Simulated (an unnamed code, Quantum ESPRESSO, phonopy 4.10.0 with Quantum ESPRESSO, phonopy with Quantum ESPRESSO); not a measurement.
# MgO (Periclase): converging finite-displacement phonons

Aim: how the phonons of MgO (Periclase) from displaced cells move with one setting.

Main program and level: Quantum ESPRESSO 7.5; DFT PBE, plane waves, GBRV ultrasoft pseudopotentials (first level).

The database entry behind the starting cell differs from later determinations by our own check (about 0.1 % long), so it need not match the best structure at ambient conditions.

### Step 1. Starting point

The structure is cubic, space group Fm-3m (No. 225). The conventional cell has a = 4.217 Å, b = 4.217 Å, c = 4.217 Å, α = 90.00°, β = 90.00°, γ = 90.00°. Mg has 6 O at 2.11 Å nearest. O has 6 Mg at 2.11 Å nearest. Farther neighbours and most contacts between anions are not listed.

### Step 2. A first look

A cheap run with smearing and empty bands tells whether the crystal has a gap, which sets the smearing width and the k meshes later on.

This step: DFT PBE, scalar-relativistic, plane waves, PAW (unnamed code).

Input file input.yaml:

```yaml
crystal:
  lattice:
    - [-2.1085, 0.0, 2.1085]
    - [0.0, 2.1085, 2.1085]
    - [-2.1085, 2.1085, 0.0]
  atoms:
    - { symbol: Mg, position: [0.0, 0.0, 0.0] }
    - { symbol: O, position: [0.5, 0.5, 0.5] }
kpoints:
  mp_grid: { grid: [8, 8, 8] }
hamiltonian:
  xc: pbe
scf:
  occupations: { method: gaussian, width: 0.1 }
output:
  forces: true
  stress: true
  eigenvalues: true
```

Started as:

```console
dft run input.yaml --threads 2 --pin off --max-ram 5120MiB --backend cpu --events-out ev --progress --plain --runs-dir out
```

Numbers of over 12 decimals in the logs are rounded to 6 here.

Log:

```text
Engine: dft, x86_64-unknown-linux-gnu
Pseudopotentials: kind: paw
Pseudopotential: Mg, paw, valence charge 10, recommended cutoff 420 eV (normal), Mg.paw
Pseudopotential: O, paw, valence charge 6, recommended cutoff 420 eV (normal), O.paw
Functional definition: PBE
  parameter kappa = 0.804
  parameter beta = 0.066725
  exchange = pbe_x(kappa = kappa, mu = beta*pi^2/3)
  correlation = pbe_c(beta = beta)
Crystal: 2 atoms, lattice volume = 18.748 Å³
Basis set: ecut = 420 eV, 339 PW (Γ), exchange–correlation on 40×40×40 points (8 copies of the dense FFT grid, shifted against one another)
Bands: 12, of which v1, the nominal top of the filled ones, is band 8 counted from 1 (7 counted from 0)
Symmetry: 48 space group operations
Space group: Fm-3m (ITA 225), of the structure as read, at distance tolerance 2.7e-5 Å
k-points: 29 of 512
Non-local potential: Mg, projectors of the file, l = 0: 3, l = 1: 2, l = 2: 1
[...]
E_aug_tail   = 0.002520  (compensation charges beyond the density's cutoff)
  E_ewald      = -1287.856876
  E_smearing   = -0.000000  (= −TS)
  E_closure    = 0.000000  (closes the sum)
  Σ components = -2494.132682   (vs F -2494.132682, Δ=0.00e0)
--- Forces (eV/Å), atoms counted from 1 ---
  atom   1  Mg     0.00000000    -0.00000000    -0.00000000
  atom   2  O     -0.00000000    -0.00000000     0.00000000
  max |Σ_I F_I| component: 2.27e-29 eV/Å
--- Stress (GPa, compression-positive) ---
        4.090902       0.000000      -0.000000
        0.000000       4.090902       0.000000
       -0.000000       0.000000       4.090902
  P = ⅓ Tr σ = 4.0909 GPa (40.909 kbar)
--- Band table (eV; the first three rows and the last of 29) ---
  k-point 0: bands = [... 4 lower, -9.1430, 8.0914, 8.0914, 8.0914, 12.8004, 23.8927, 23.8927, 23.8927]
  k-point 1: bands = [... 4 lower, -8.9756, 7.1410, 7.9891, 7.9891, 13.7133, 22.2083, 24.2477, 24.2477]
  k-point 2: bands = [... 4 lower, -8.5420, 5.4464, 7.7544, 7.7544, 15.1632, 20.6567, 24.7386, 24.7386]
  k-point 28: bands = [... 4 lower, -7.5522, 5.1702, 5.1702, 6.3330, 19.7290, 19.7290, 20.2311, 23.5853]
[key lines of the parts left out:]
SCF converged after 6 iterations
Free energy (F): -2494.132682 eV
Fermi energy:    10.447071 eV
```

The job ended after 6.4 s (2 threads of Intel Xeon Platinum 8488C (Sapphire Rapids), shared host; peak memory 0.38 GiB).

Numbers from this step:

| Quantity | Value |
| --- | --- |
| pressure | 4.091 GPa |
| gap on the k-mesh | 4.709 eV |
| volume per atom | 9.374 Å³ |

A gap of 4.7 eV opens on this mesh, so the crystal is taken as an insulator; the start stands at 4.1 GPa.

### Step 3. The level's own cell, Quantum ESPRESSO PBE

A level has its own equilibrium cell, which is sought here. Plane waves with GBRV ultrasoft potentials: the basis doesn't move with the atoms and converges with the cutoff.

This step: DFT PBE, plane waves, GBRV ultrasoft pseudopotentials (Quantum ESPRESSO 7.5).

Input file relax.py:

```python
import os
import numpy as np
from ase.io import read, write
from ase.calculators.espresso import Espresso, EspressoProfile
from ase.constraints import FixSymmetry
from ase.optimize import BFGS
from ase.filters import FrechetCellFilter

def calculator(label):
    return Espresso(profile=EspressoProfile(command='mpirun -n 2 pw.x -nk 2', pseudo_dir=os.path.abspath('pseudo')), directory=label,
                    pseudopotentials={'Mg': 'Mg.upf', 'O': 'O.upf'}, kpts=(8, 8, 8),
                    input_data=dict(ecutwfc=61.0, ecutrho=366.0, occupations='smearing', smearing='gaussian', degauss=0.002, conv_thr=1e-10,
                                    mixing_beta=0.7, electron_maxstep=200, tprnfor=True, tstress=True))

atoms = read('POSCAR')
atoms.set_constraint(FixSymmetry(atoms, symprec=1e-3))
atoms.calc = calculator('relax')
opt = BFGS(FrechetCellFilter(atoms), trajectory='relax.traj')
if not opt.run(fmax=0.002, steps=80):
    raise RuntimeError('relaxation not converged')
print('cell', atoms.cell.cellpar().round(4), 'volume per atom', round(atoms.get_volume() / len(atoms), 4))
```

Input file POSCAR:

```
Mg O 
 1.0000000000000000
    -2.1084999999999998    0.0000000000000000    2.1084999999999998
     0.0000000000000000    2.1084999999999998    2.1084999999999998
    -2.1084999999999998    2.1084999999999998    0.0000000000000000
 Mg  O  
   1   1
Direct
 -0.0000000000000000  0.0000000000000000 -0.0000000000000000
  0.5000000000000000  0.5000000000000000  0.5000000000000000
```

Started as:

```console
python relax.py
```

Log:

```text
[clock times left out]
Step          Energy          fmax
BFGS:    0    -2147.983467        0.248915
BFGS:    1    -2147.985914        0.198563
BFGS:    2    -2147.990313        0.005276
BFGS:    3    -2147.990321        0.000124
cell [ 3.0088  3.0088  3.0088 60.     60.     60.    ] volume per atom 9.6299
```

Step by step:

```tsv
step	energy less that of the first step (eV)	volume (Å³)
1	0.0000	18.75
2	-0.0024	18.85
3	-0.0068	19.25
4	-0.0069	19.26
```

```tsv
conventional cell, symmetrised	before	after	change
a (Å)	4.217	4.255	+0.9 %
b (Å)	4.217	4.255	+0.9 %
c (Å)	4.217	4.255	+0.9 %
volume (Å³/atom)	9.37	9.63	+2.7 %
```

The relaxed structure:

```
CELL_PARAMETERS angstrom
-2.12752 0.00000 2.12752
0.00000 2.12752 2.12752
-2.12752 2.12752 0.00000
ATOMIC_POSITIONS crystal
Mg 0.00000 0.00000 0.00000
O 0.50000 0.50000 0.50000
```

Numbers from this step:

| Item | Value |
| --- | --- |
| volume per atom | 9.630 Å³ |

The cutoff is raised for this step, since the stress converges more slowly than the forces and a low one would shrink the cell.

### Step 4. Displaced cells, k mesh 11×11×11

At the zone centre all cells move alike, so single atoms of the unit cell are moved, by 0.02 Å along the few directions that symmetry leaves unlike.

Input file forces.py:

```python
import os
import numpy as np
from ase.io import read, write
from ase.calculators.espresso import Espresso, EspressoProfile
from glob import glob

def calculator(label):
    return Espresso(profile=EspressoProfile(command='mpirun -n 2 pw.x -nk 2', pseudo_dir=os.path.abspath('pseudo')), directory=label,
                    pseudopotentials={'Mg': 'Mg.upf', 'O': 'O.upf'}, kpts=(11, 11, 11),
                    input_data=dict(ecutwfc=45.0, ecutrho=270.0, occupations='smearing', smearing='gaussian', degauss=0.002, conv_thr=1e-10,
                                    mixing_beta=0.7, electron_maxstep=200, tprnfor=True, tstress=False))

forces = []
for name in sorted(glob('POSCAR-*')):
    atoms = read(name, format='vasp')
    atoms.calc = calculator(name.replace('POSCAR', 'disp'))
    forces.append(atoms.get_forces())
    print(name, 'energy', round(atoms.get_potential_energy(), 6), 'eV  largest force', round(float(abs(forces[-1]).max()), 5), 'eV/A', flush=True)
np.save('forces.npy', np.array(forces))
```

Input file POSCAR:

```
Mg O 
 1.0000000000000000
    -2.1275212999999993    0.0000000000000000    2.1275212999999997
     0.0000000000000000    2.1275212999999984    2.1275212999999997
    -2.1275212999999993    2.1275212999999984    0.0000000000000000
 Mg  O  
   1   1
Direct
  0.0000000000000000  0.0000000000000000  0.0000000000000000
  0.4999999999999999  0.5000000000000000  0.5000000000000000
```

Input file displace.py:

```python
import phonopy
from phonopy.interface.calculator import read_crystal_structure, write_supercells_with_displacements

cell, info = read_crystal_structure('POSCAR', interface_mode='vasp')
ph = phonopy.Phonopy(cell, supercell_matrix=[1, 1, 1], primitive_matrix='P')
ph.generate_displacements(distance=0.02)
write_supercells_with_displacements('vasp', ph.supercell, ph.supercells_with_displacements)
ph.save('phonopy_disp.yaml')
print(len(ph.supercells_with_displacements), 'displaced supercells of', len(ph.supercell), 'atoms')
```

Started as:

```console
python displace.py
python forces.py
```

Log:

```text
POSCAR-001 energy -2147.978338 eV  largest force 0.06717 eV/A
POSCAR-002 energy -2147.978337 eV  largest force 0.06721 eV/A
```

The largest force component is 0.067 eV/Å. The forces are taken at 45 Ry, well under the cutoff of the relaxation, so they carry a larger basis error.

### Step 5. From forces to phonons, k mesh 11×11×11

Forces over shifts give the constants, symmetry fills in the rest, and the drift of the forces is removed so that the acoustic modes vanish at Γ.

Input file phonons.py:

```python
import numpy as np
import phonopy

ph = phonopy.load('phonopy_disp.yaml', produce_fc=False, is_nac=False)
f = np.load('forces.npy')
ph.forces = f - f.mean(axis=1, keepdims=True)
ph.produce_force_constants()
ph.symmetrize_force_constants()
ph.run_qpoints([[0, 0, 0]])
print('THz', np.round(ph.qpoints.frequencies[0], 3))
ph.set_irreps([0, 0, 0], degeneracy_tolerance=0.05)
ph.show_irreps()
```

Started as:

```console
python phonons.py
```

Log:

```text
THz [ 0.    0.    0.   10.97 10.97 10.97]

-------------------------------
  Irreducible representations
-------------------------------
q-point: [0. 0. 0.]
Point group: m-3m
Point group at q-point: m-3m

Original rotation matrices:

     1         2         3         4         5         6
 --------  --------  --------  --------  --------  --------
  1  0  0  -1  0  0   1  1  1  -1 -1 -1   0  1  0   0 -1  0
  0  1  0   0 -1  0   0  0 -1   0  0  1   1  0  0  -1  0  0
  0  0  1   0  0 -1  -1  0  0   1  0  0  -1 -1 -1   1  1  1

     7         8         9        10        11        12
 --------  --------  --------  --------  --------  --------
  0  0 -1   0  0  1   0  0  1   0  0 -1  -1  0  0   1  0  0
  1  1  1  -1 -1 -1  -1 -1 -1   1  1  1   0 -1  0   0  1  0
  0 -1  0   0  1  0   1  0  0  -1  0  0   1  1  1  -1 -1 -1

    13        14        15        16        17        18
 --------  --------  --------  --------  --------  --------
 -1 -1 -1   1  1  1   0 -1  0   0  1  0   0  0  1   0  0 -1
  0  0  1   0  0 -1  -1  0  0   1  0  0   0  1  0   0 -1  0
  0  1  0   0 -1  0   0  0 -1   0  0  1  -1 -1 -1   1  1  1

    19        20        21        22        23        24
 --------  --------  --------  --------  --------  --------
 -1  0  0   1  0  0  -1 -1 -1   1  1  1   0 -1  0   0  1  0
  0  0 -1   0  0  1   1  0  0  -1  0  0   1  1  1  -1 -1 -1
  0 -1  0   0  1  0   0  0  1   0  0 -1  -1  0  0   1  0  0

    25        26        27        28        29        30
 --------  --------  --------  --------  --------  --------
  1  0  0  -1  0  0   1  1  1  -1 -1 -1   0  1  0   0 -1  0
 -1 -1 -1   1  1  1   0 -1  0   0  1  0   0  0  1   0  0 -1
  0  1  0   0 -1  0   0  0 -1   0  0  1   1  0  0  -1  0  0

    31        32        33        34        35        36
 --------  --------  --------  --------  --------  --------
  0  0 -1   0  0  1  -1 -1 -1   1  1  1   0 -1  0   0  1  0
[...]
37        38        39        40        41        42
 --------  --------  --------  --------  --------  --------
[...]
43        44        45        46        47        48
 --------  --------  --------  --------  --------  --------
[...]
Transformation matrix:

-0.500  0.000 -0.500
 0.000  0.500  0.500
 0.500  0.500  0.000

Rotation matrices after transformation matrix:

     E         i        C4        S4       C4^2       sgh
 --------  --------  --------  --------  --------  --------
[...]
C4        S4       C4^2       sgh       C2        sgd
 --------  --------  --------  --------  --------  --------
[...]
C4^2       sgh       C2        sgd       C3        S6
 --------  --------  --------  --------  --------  --------
[...]
C2        sgd       C3        S6        C4        S4
 --------  --------  --------  --------  --------  --------
[...]
C3        S6        C2        sgd       C3        S6
 --------  --------  --------  --------  --------  --------
[...]
C4        S4        C3        S6        C4        S4
 --------  --------  --------  --------  --------  --------
[...]
0  1  0   0 -1  0   0  0  1   0  0 -1   0  0  1   0  0 -1
  1  0  0  -1  0  0   1  0  0  -1  0  0   0 -1  0   0  1  0

    C3        S6        C2        sgd       C3        S6
 --------  --------  --------  --------  --------  --------
  0 -1  0   0  1  0  -1  0  0   1  0  0   0 -1  0   0  1  0
  0  0  1   0  0 -1   0  0  1   0  0 -1   0  0 -1   0  0  1
 -1  0  0   1  0  0   0  1  0   0 -1  0   1  0  0  -1  0  0

    C2        sgd       C3        S6        C4        S4
 --------  --------  --------  --------  --------  --------
 -1  0  0   1  0  0   0  1  0   0 -1  0   1  0  0  -1  0  0
  0  0 -1   0  0  1   0  0 -1   0  0  1   0  0 -1   0  0  1
  0 -1  0   0  1  0  -1  0  0   1  0  0   0  1  0   0 -1  0

Character table:

  1 (   0.000): T1u
    ( 3,   0.0) ( 3, 180.0) ( 1,   0.0) ( 1, 180.0) ( 1, 180.0) ( 1,   0.0)
    ( 1,   0.0) ( 1, 180.0) ( 1, 180.0) ( 1,   0.0) ( 1, 180.0) ( 1,   0.0)
    ( 1, 180.0) ( 1,   0.0) ( 1, 180.0) ( 1,   0.0) ( 0,   0.0) ( 0,   0.0)
    ( 1, 180.0) ( 1,   0.0) ( 0,   0.0) ( 0,   0.0) ( 1,   0.0) ( 1, 180.0)
    ( 0,   0.0) ( 0,   0.0) ( 1, 180.0) ( 1,   0.0) ( 0,   0.0) ( 0,   0.0)
    ( 1,   0.0) ( 1, 180.0) ( 0,   0.0) ( 0,   0.0) ( 1,   0.0) ( 1, 180.0)
    ( 0,   0.0) ( 0,   0.0) ( 1, 180.0) ( 1,   0.0) ( 0,   0.0) ( 0,   0.0)
    ( 1, 180.0) ( 1,   0.0) ( 0,   0.0) ( 0,   0.0) ( 1,   0.0) ( 1, 180.0)

  4 (  10.970): T1u
    ( 3,   0.0) ( 3, 180.0) ( 1,   0.0) ( 1, 180.0) ( 1, 180.0) ( 1,   0.0)
    ( 1,   0.0) ( 1, 180.0) ( 1, 180.0) ( 1,   0.0) ( 1, 180.0) ( 1,   0.0)
    ( 1, 180.0) ( 1,   0.0) ( 1, 180.0) ( 1,   0.0) ( 0,   0.0) ( 0,   0.0)
    ( 1, 180.0) ( 1,   0.0) ( 0,   0.0) ( 0,   0.0) ( 1,   0.0) ( 1, 180.0)
    ( 0,   0.0) ( 0,   0.0) ( 1, 180.0) ( 1,   0.0) ( 0,   0.0) ( 0,   0.0)
    ( 1,   0.0) ( 1, 180.0) ( 0,   0.0) ( 0,   0.0) ( 1,   0.0) ( 1, 180.0)
    ( 0,   0.0) ( 0,   0.0) ( 1, 180.0) ( 1,   0.0) ( 0,   0.0) ( 0,   0.0)
    ( 1, 180.0) ( 1,   0.0) ( 0,   0.0) ( 0,   0.0) ( 1,   0.0) ( 1, 180.0)
```

Worked out from the results:

| Item | Value |
| --- | --- |
| highest optical zone-centre mode (no LO-TO term) | 365.9 cm⁻¹ |
| lowest optical zone-centre mode | 365.9 cm⁻¹ |

No LO-TO term; unit eigenvectors of the mass-weighted matrix. The modes at Γ (shares of kinetic energy by element, %):

```tsv
mode	frequency (cm⁻¹)	symmetry	Mg %	O %
1	0.0	T1u	60	40
2	0.0	T1u	60	40
3	0.0	T1u	60	40
4	365.9	T1u	40	60
5	365.9	T1u	40	60
6	365.9	T1u	40	60
```

Displacements in mode 4 (365.9 cm⁻¹), the largest set to 1:
```
Mg1  0.00  0.00 -0.66
O2   0.00  0.00  1.00
```

The lowest optical mode at Γ lies at 366 cm⁻¹.

### Step 6. Forces on displaced atoms, k mesh 3×3×3

Forces are sums over the zone, so the k mesh is scanned at a fixed cell.

Edit forces.py of step 4 so:

```diff
@@ -8,3 +8,3 @@
     return Espresso(profile=EspressoProfile(command='mpirun -n 2 pw.x -nk 2', pseudo_dir=os.path.abspath('pseudo')), directory=label,
-                    pseudopotentials={'Mg': 'Mg.upf', 'O': 'O.upf'}, kpts=(11, 11, 11),
+                    pseudopotentials={'Mg': 'Mg.upf', 'O': 'O.upf'}, kpts=(3, 3, 3),
                     input_data=dict(ecutwfc=45.0, ecutrho=270.0, occupations='smearing', smearing='gaussian', degauss=0.002, conv_thr=1e-10,
```

POSCAR is that of step 4.

displace.py is that of step 4.

Started as:

```console
python displace.py
python forces.py
```

Log:

```text
POSCAR-001 energy -2147.889402 eV  largest force 0.06526 eV/A
POSCAR-002 energy -2147.889401 eV  largest force 0.0653 eV/A
```

The largest force component is 0.065 eV/Å.

### Step 7. From forces to phonons, k mesh 3×3×3

phonons.py is that of step 5.

Started as:

```console
python phonons.py
```

Log:

```text
THz [ 0.     0.     0.    10.813 10.813 10.813]

-------------------------------
  Irreducible representations
-------------------------------
q-point: [0. 0. 0.]
Point group: m-3m
Point group at q-point: m-3m

Original rotation matrices:

     1         2         3         4         5         6
 --------  --------  --------  --------  --------  --------
  1  0  0  -1  0  0   1  1  1  -1 -1 -1   0  1  0   0 -1  0
  0  1  0   0 -1  0   0  0 -1   0  0  1   1  0  0  -1  0  0
  0  0  1   0  0 -1  -1  0  0   1  0  0  -1 -1 -1   1  1  1

     7         8         9        10        11        12
 --------  --------  --------  --------  --------  --------
[...]
13        14        15        16        17        18
 --------  --------  --------  --------  --------  --------
[...]
37        38        39        40        41        42
[...]
43        44        45        46        47        48
[...]
Transformation matrix:

-0.500  0.000 -0.500
 0.000  0.500  0.500
 0.500  0.500  0.000

[...]
C4        S4       C4^2       sgh       C2        sgd
[...]
C4^2       sgh       C2        sgd       C3        S6
[...]
C2        sgd       C3        S6        C4        S4
[...]
C3        S6        C2        sgd       C3        S6
[...]
C4        S4        C3        S6        C4        S4
[...]
C3        S6        C2        sgd       C3        S6
 --------  --------  --------  --------  --------  --------
[...]
C2        sgd       C3        S6        C4        S4
 --------  --------  --------  --------  --------  --------
[...]
0  0 -1   0  0  1   0  0 -1   0  0  1   0  0 -1   0  0  1
  0 -1  0   0  1  0  -1  0  0   1  0  0   0  1  0   0 -1  0

Character table:

  1 (   0.000): T1u
    ( 3,   0.0) ( 3, 180.0) ( 1,   0.0) ( 1, 180.0) ( 1, 180.0) ( 1,   0.0)
    ( 1,   0.0) ( 1, 180.0) ( 1, 180.0) ( 1,   0.0) ( 1, 180.0) ( 1,   0.0)
    ( 1, 180.0) ( 1,   0.0) ( 1, 180.0) ( 1,   0.0) ( 0,   0.0) ( 0,   0.0)
[...]
4 (  10.813): T1u
[...]
( 0,   0.0) ( 0,   0.0) ( 1, 180.0) ( 1,   0.0) ( 0,   0.0) ( 0,   0.0)
    ( 1, 180.0) ( 1,   0.0) ( 0,   0.0) ( 0,   0.0) ( 1,   0.0) ( 1, 180.0)
```

The highest optical mode goes from 366 cm⁻¹ in the first run to 361 cm⁻¹ in the same cell.

### Step 8. Side by side: Quantum ESPRESSO PBE GBRV ultrasoft 45 (own cell), k 11x11x11 and Quantum ESPRESSO PBE GBRV ultrasoft 45, k 3x3x3

Both runs label their modes, so like is set beside like.

Worked out from the results:

| Quantity | Value |
| --- | --- |
| root-mean-square difference | 5.2 cm⁻¹ |
| largest difference | 5.2 cm⁻¹ |

Optical modes, paired by symmetry label. Frequencies side by side, by row:

```tsv
q (reciprocal lattice)	mode	Quantum ESPRESSO PBE GBRV ultrasoft 45 (own cell), k 11x11x11 (cm⁻¹)	Quantum ESPRESSO PBE GBRV ultrasoft 45, k 3x3x3 (cm⁻¹)
0 0 0	4	365.9	360.7
0 0 0	5	365.9	360.7
0 0 0	6	365.9	360.7
```

The largest difference on the solved modes is 5.2 cm⁻¹, 1.4 % of the first level's highest frequency, on a mode that goes from 366 to 361 cm⁻¹.

### Step 9. Displaced cells, k mesh 4×4×4

Edit forces.py of step 6 so:

```diff
@@ -8,3 +8,3 @@
     return Espresso(profile=EspressoProfile(command='mpirun -n 2 pw.x -nk 2', pseudo_dir=os.path.abspath('pseudo')), directory=label,
-                    pseudopotentials={'Mg': 'Mg.upf', 'O': 'O.upf'}, kpts=(3, 3, 3),
+                    pseudopotentials={'Mg': 'Mg.upf', 'O': 'O.upf'}, kpts=(4, 4, 4),
                     input_data=dict(ecutwfc=45.0, ecutrho=270.0, occupations='smearing', smearing='gaussian', degauss=0.002, conv_thr=1e-10,
```

POSCAR is that of step 6.

displace.py is that of step 6.

Started as:

```console
python displace.py
python forces.py
```

Log:

```text
POSCAR-001 energy -2147.966024 eV  largest force 0.06684 eV/A
POSCAR-002 energy -2147.966023 eV  largest force 0.06688 eV/A
```

The largest force component is 0.067 eV/Å.

(Part 1 of 2 ends here.)

[Host names and launcher messages were left out of these logs when they were recorded.]

[Logs are printed without paths, hosts, clocks, repeated set-up lines and the standing remarks that a program may print on its own settings, such as how far it seeks lower states.]

[Hosts, paths, dates, database ids (printed as entryN), source tags and the programs' standing remarks are cut or masked in the printed files.]
